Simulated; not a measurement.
# Optical response of a layer of ZnH2SO (model structure)

Aim: how much light one layer of ZnH2SO (model structure) absorbs, and at which energies. The cell was made here by substitution or stacking, whether or not such a phase is known.

Main program and level: unnamed code; DFT, PBE, plane-wave PAW, default files, scalar-relativistic, independent-particle optical response without local fields.

Report form: the programs' logs are mostly left out.

## 1. Set-up

The cell holds 5 atoms: 1 Zn, 1 S, 1 O and 2 H. Its edges and angles: a = 3.584 Å, b = 3.584 Å, c = 32.568 Å, α = 90.0°, β = 90.0°, γ = 62.1°. The O of the upper face replaced by S in a single layer of ZnH2O2. Vacuum lies along c. The height across the vacuum is the one that the program set for its solve, not the one typed.

## 2. Relaxation

The structure was built or cut out here, so it is relaxed before any spectrum is computed.

This step: DFT, PBE, plane-wave PAW, default files, scalar-relativistic, relaxation.

Input file input.yaml:

```yaml
crystal:
  lattice:
    - [3.58413765, 0.0, 0.0]
    - [1.6791978, 3.16643924, 0.0]
    - [0.0, 0.0, 19.94594595]
  atoms:
    - { symbol: Zn, position: [0.0, 0.0, 0.5] }
    - { symbol: S, position: [0.74066702, 0.64137302, 0.56031718] }
    - { symbol: O, position: [0.35862698, 0.25933298, 0.43968282] }
    - { symbol: H, position: [0.46454959, 0.12078159, 0.39009682] }
    - { symbol: H, position: [0.87921841, 0.53545041, 0.60990318] }
  periodic: [true, true, false]
kpoints:
  mp_grid: { grid: [8, 8, 1] }
scf:
  occupations: { method: fermi_dirac, width: 0.05 }
hamiltonian:
  xc: pbe
  pseudopotentials: { kind: paw }
output:
  forces: true
  stress: true
relax:
  f_tol: 0.02
  max_steps: 50
  cell: {}
```

Started as:

```console
dft run input.yaml --threads 4 --pin off --max-ram 8192MiB --backend cpu --events-out ev --progress --plain --runs-dir out
```

Elapsed: 97 s, on 4 threads of Intel Xeon Platinum 8488C (Sapphire Rapids), shared host; peak memory 0.84 GiB.

With the open boundary the program solves in a cell lengthened to 32.6 Å along the normal; volumes below are of that cell.

The steps of the relaxation (22 of 26):

```tsv
step	energy less that of the first step (eV)	largest force component (eV/Å)	volume (Å³)
1	0.0000	11.8828	369.62
2	-1.4552	3.8413	376.31
3	-1.7779	0.7003	377.04
5	-2.0340	0.6591	379.44
6	-2.1437	1.1775	382.04
7	-2.2498	0.6748	387.88
8	-2.3255	0.1497	391.90
9	-2.3449	0.1682	393.14
11	-2.3557	0.0369	395.64
12	-2.3559	0.0091	396.00
13*	-2.4208	0.0134	396.00
14	-2.4446	0.3520	404.03
15	-2.4740	0.2067	414.39
16	-2.4831	0.1196	424.24
18	-2.4838	0.0069	424.88
19*	-2.5171	0.0076	424.88
20	-2.5238	0.0075	428.81
21	-2.5264	0.0761	435.61
22	-2.5270	0.0100	434.75
24	-2.5336	0.0039	434.58
25	-2.5337	0.0105	434.84
26*	-2.5337	0.0105	434.84
```

Relaxation steps marked * repeat the geometry before them on a plane-wave basis chosen anew for their cell, so energy and pressure can jump there. Other such steps can lie between the rows shown.

```tsv
cell as run	before	after	change
a (Å)	3.584	3.470	-3.2 %
b (Å)	3.584	3.848	+7.4 %
γ (°)	62.06	89.66	+44.5 %
```

The atoms that moved most (Å, along periodic axes as changes of fractional coordinates times the final cell, across vacuum about the mean position):

```tsv
atom	dx	dy	dz	length
H5	1.016	0.196	-0.434	1.122
H4	-0.595	-0.537	0.472	0.930
Zn1	-0.418	0.718	-0.116	0.839
O3	-0.181	-0.377	0.060	0.422
S2	0.177	-0.001	0.018	0.178
```

Final coordinates:

```xyz
5
Lattice="3.3803 -0.7836 0.0000 0.8914 3.7432 0.0000 0.0000 0.0000 32.5685" Properties=species:S:1:pos:R:3
Zn   -0.4181    0.7184    9.8565
S     3.2526    1.8194   11.1941
O     1.2629    0.3127    8.8298
H     1.0828   -0.4485    8.2530
H     4.4657    1.5114   11.7314
```

The relaxation ends with a largest force component of 0.010 eV/Å.

## 3. Ground state and bands

First the ground state: is it a metal or has it a gap?

This step: DFT, PBE, plane-wave PAW, default files, scalar-relativistic, ground state.

Input file input.yaml:

```yaml
crystal:
  lattice:
    - [3.3802530803, -0.7836385552, 0.0]
    - [0.8913635515, 3.7432354178, 0.0]
    - [0.0, 0.0, 32.5684915521]
  atoms:
    - { symbol: Zn, position: [-0.1651681101, 0.1573493059, 0.3026406045] }
    - { symbol: S, position: [0.7904173487, 0.6515226111, 0.3437098088] }
    - { symbol: O, position: [0.3331851651, 0.1532984694, 0.2711150618] }
    - { symbol: H, position: [0.3335181656, -0.049982884, 0.2534030947] }
    - { symbol: H, position: [1.1511094308, 0.6447504976, 0.3602083239] }
  periodic: [true, true, false]
kpoints:
  mp_grid: { grid: [8, 7, 1] }
  band_path:
    path:
      - [0.0, 0.0, 0.0]
      - [0.0, 0.5, 0.0]
      - [0.49732661, 0.50329167, 0.0]
      - [0.5, 0.5, 0.0]
      - [0.50267339, 0.49670833, 0.0]
      - [0.5, 0.0, 0.0]
      - [0.0, 0.0, 0.0]
    npoints: 10
scf:
  occupations: { method: fermi_dirac, width: 0.05 }
  n_extra_bands: 9
hamiltonian:
  xc: pbe
  pseudopotentials: { kind: paw }
output:
  forces: true
  stress: true
  populations: true
  write_bands: true
```

It took 12 s on 4 threads; peak memory 0.93 GiB; 47 s of CPU time.

Read-outs, printed or worked out from the files:

| Property | Result |
| --- | --- |
| free energy | -4821.5276 eV |
| Fermi energy | -4.325 eV |
| gap by band count | 3.270 eV |
| electrons | 26 |
| symmetry operations | 1 |
| gap on the k-mesh | 3.270 eV |
| gap on the path | 3.270 eV |
| least direct gap on the path | 3.296 eV |

There is a gap, 3.27 eV on the path, so no carriers' term is needed. The cell is left with forces up to 0.01 eV/Å after its relaxation.

The electronic bands at the labelled points (eV, zero at the Fermi level; v1 is the highest filled band, c1 the lowest empty one):

```tsv
point	v4	v3	v2	v1	c1	c2	c3	c4
Γ	-3.29	-2.80	-2.00	-1.70	1.59	3.10	3.43	4.02
halfway	-3.69	-3.01	-2.52	-1.77	2.35	3.55	4.35	4.62
Y	-4.20	-2.95	-2.65	-1.77	2.94	3.70	4.74	5.80
halfway	-4.76	-3.74	-2.96	-2.28	4.03	5.01	5.27	5.52
H	-5.70	-3.41	-3.19	-2.56	3.84	4.85	5.26	5.72
halfway	-5.70	-3.41	-3.19	-2.56	3.84	4.85	5.26	5.72
C	-5.70	-3.41	-3.19	-2.56	3.84	4.85	5.26	5.72
halfway	-5.70	-3.41	-3.19	-2.56	3.84	4.85	5.26	5.72
H1	-5.70	-3.41	-3.19	-2.56	3.84	4.85	5.26	5.72
halfway	-5.33	-3.10	-2.82	-2.24	3.90	5.13	5.31	5.75
X	-5.31	-2.97	-2.06	-1.68	3.31	4.17	5.50	5.60
halfway	-4.18	-3.21	-2.13	-1.72	2.64	3.53	4.64	4.84
Γ	-3.29	-2.80	-2.00	-1.70	1.59	3.10	3.43	4.02
```

## 4. Spectrum

With the density converged, the vertical transitions are summed over the zone.

This step: DFT, PBE, plane-wave PAW, default files, scalar-relativistic, independent-particle optical response without local fields.

input.yaml, the sections that differ from step 3:

```yaml
kpoints:
  mp_grid: { grid: [8, 7, 1] }
scf:
  occupations: { method: fixed }
output:
  optics:
    e_range: [0, 10]
    de: 0.05
    sigma: 0.15
    nscf_kmesh: { grid: [12, 10, 1] }
    bands: { spectra_wanted_up_to: 10 }
# crystal, hamiltonian: as in step 3
```

Run time: 51 s. Hardware: 4 threads; peak memory 1.8 GiB.

Read-outs, printed or worked out from the files:

* static polarisability along x: 1.244 Å
* onset (0.5 % absorbance, or the direct gap if higher): 3.432 eV
* strongest absorbance peak: 7.323 eV
* peak absorbance: 10.55 %
* least direct gap on the mesh: 3.296 eV
* bands summed: 43
* spectra valid up to: 13.66 eV
* program's estimate of the k-sum error in Im epsilon: 0.08 %
* electrons in the f-sum: 10.06

The absorbance of the free sheet has structure finer than the step of the table below, so its rows give means over 0.5 eV, whole bins alone (the curve runs from 0 to 10 eV). Peaks (eV: height): E ∥ x 5.50: 10.4, 7.30: 10.5, 7.90: 8.65; E ∥ y 5.85: 7.63, 7.85: 8.33, 9.80: 9.62.

Table of absorbance of the free sheet by photon energy; means over each step:

```tsv
photon energy (eV)	E ∥ x (%)	E ∥ y (%)
2.5	0	0
3.0	0.0251	0.0293
3.5	0.528	0.845
4.0	0.670	1.61
4.5	1.29	2.20
5.0	2.88	5.99
5.5	9.12	7.11
6.0	7.63	6.76
6.5	6.38	6.59
7.0	7.67	6.39
7.5	8.96	6.85
8.0	8.11	7.06
8.5	7.76	5.75
9.0	7.09	5.90
9.5	7.13	7.49
```

The Im polarisability per area has structure finer than the step of the table below, so its rows give means over 0.5 eV, whole bins alone (the curve runs from 0 to 10 eV). Peaks (eV: height): E ∥ x 5.45: 3.37, 7.30: 2.54; E ∥ y 5.10: 2.32, 7.85: 1.82, 9.80: 1.71.

Im polarisability per area against photon energy; means over each step:

```tsv
photon energy (eV)	E ∥ x (Å)	E ∥ y (Å)
2.5	0	0
3.0	0.0123	0.0144
3.5	0.236	0.377
4.0	0.266	0.642
4.5	0.455	0.783
5.0	0.929	2.00
5.5	2.88	2.19
6.0	2.17	1.91
6.5	1.65	1.71
7.0	1.87	1.53
7.5	2.08	1.54
8.0	1.74	1.50
8.5	1.56	1.13
9.0	1.33	1.09
9.5	1.27	1.34
```

Re polarisability per area against photon energy:

```tsv
photon energy (eV)	E ∥ x (Å)	E ∥ y (Å)
0.00	1.24	1.25
0.25	1.25	1.25
0.50	1.25	1.26
0.75	1.26	1.27
1.00	1.27	1.28
1.25	1.29	1.30
1.50	1.31	1.32
1.75	1.33	1.36
2.00	1.37	1.39
2.25	1.41	1.44
2.50	1.46	1.50
2.75	1.52	1.59
3.00	1.62	1.72
3.25	1.80	1.96
3.50	1.80	2.08
3.75	1.77	1.98
4.00	1.84	1.90
4.25	2.05	1.99
4.50	2.22	2.24
4.75	2.36	2.66
5.00	2.89	2.30
5.25	3.48	1.54
5.50	1.76	1.17
5.75	1.02	0.939
6.00	0.664	0.401
6.25	0.708	0.631
6.50	0.506	0.536
6.75	0.932	0.325
7.00	1.12	0.470
7.25	0.810	0.334
7.50	-0.103	0.308
7.75	0.276	0.333
8.00	0.0127	-0.279
8.25	0.0308	-0.0241
8.50	-0.124	-0.0648
8.75	-0.109	0.0733
9.00	-0.0958	0.228
9.25	-0.0515	0.211
9.50	0.0238	0.228
9.75	0.0689	0.0920
10.00	0.0145	-0.454
```

## 5. Static response with local fields

Perturbation theory gives the static response with local fields and the functional's kernel, and it needs no empty bands.

This step: DFT, PBE, plane-wave PAW, default files, scalar-relativistic, static field response by perturbation theory with local fields.

input.yaml: that of step 4 with these lines changed.

```diff
@@ -19,8 +19,2 @@
   pseudopotentials: { kind: paw }
-output:
-  optics:
-    e_range: [0, 10]
-    de: 0.05
-    sigma: 0.15
-    nscf_kmesh: { grid: [12, 10, 1] }
-    bands: { spectra_wanted_up_to: 10 }
+dielectric: {}
```

Run time: 38 s. Hardware: 4 threads; peak memory 1.7 GiB.

Numbers from this step:

```
static polarisability along x : 1.108 Å
```

Polarisability per area with local fields (Å):

```
 1.11  0.01 -0.01
 0.01  1.12  0.00
-0.01  0.00  0.29
```

Diagonal elements. Born, by row:

```tsv
atom	Z*xx (e)	Z*yy (e)	Z*zz (e)
Zn1	2.065	2.155	0.471
S2	-1.176	-1.369	-0.216
O3	-1.827	-1.032	-0.478
H4	0.201	0.21	0.169
H5	0.737	0.036	0.054
```

The principal values of the polarisability per area with local fields are 0.28, 1.10 and 1.13 Å.

## 6. Results

* gap on the path: 3.27 eV
* least direct gap on the path: 3.30 eV
* static polarisability along x: 1.24 Å
* onset (0.5 % absorbance, or the direct gap if higher): 3.43 eV
* strongest absorbance peak: 7.32 eV
* peak absorbance: 10.6 %
* static polarisability along x (static response with local fields): 1.11 Å

In words: At this level (PBE, independent particles) the ZnH2SO sheet has a static in-plane polarisability of 1.24 Å (1.11 Å with local fields) and absorbs 0.0 % of green light at normal incidence (E ∥ x). The gap on the path, 3.27 eV, is indirect by a hair: the least direct gap lies 25 meV higher. In the base run the highest peak of the absorbance is 10.6 % of normally incident light, at 7.32 eV (E ∥ x, up to 10 eV). With local fields and the functional's kernel the static response is 1.11 against 1.24 for independent particles (-11 %). In the base spectrum excitons and phonon-assisted transitions are missing, and so are local fields; PBE gaps are as a rule too small, which pulls the onset down and the polarisability up. In the base run ε includes the program's bounded estimate of what the bands above those summed add. In the base run the cell is 32.6 Å high, and the in-plane polarisability is (ε − 1) times that height over 4π; a run in another cell uses its own height.

[Logs are printed without paths, hosts, clocks, repeated set-up lines and the standing remarks that a program may print on its own settings, such as how far it seeks lower states.]

[Hosts, paths, dates, database ids (printed as entryN), source tags and the programs' standing remarks are cut or masked in the printed files.]
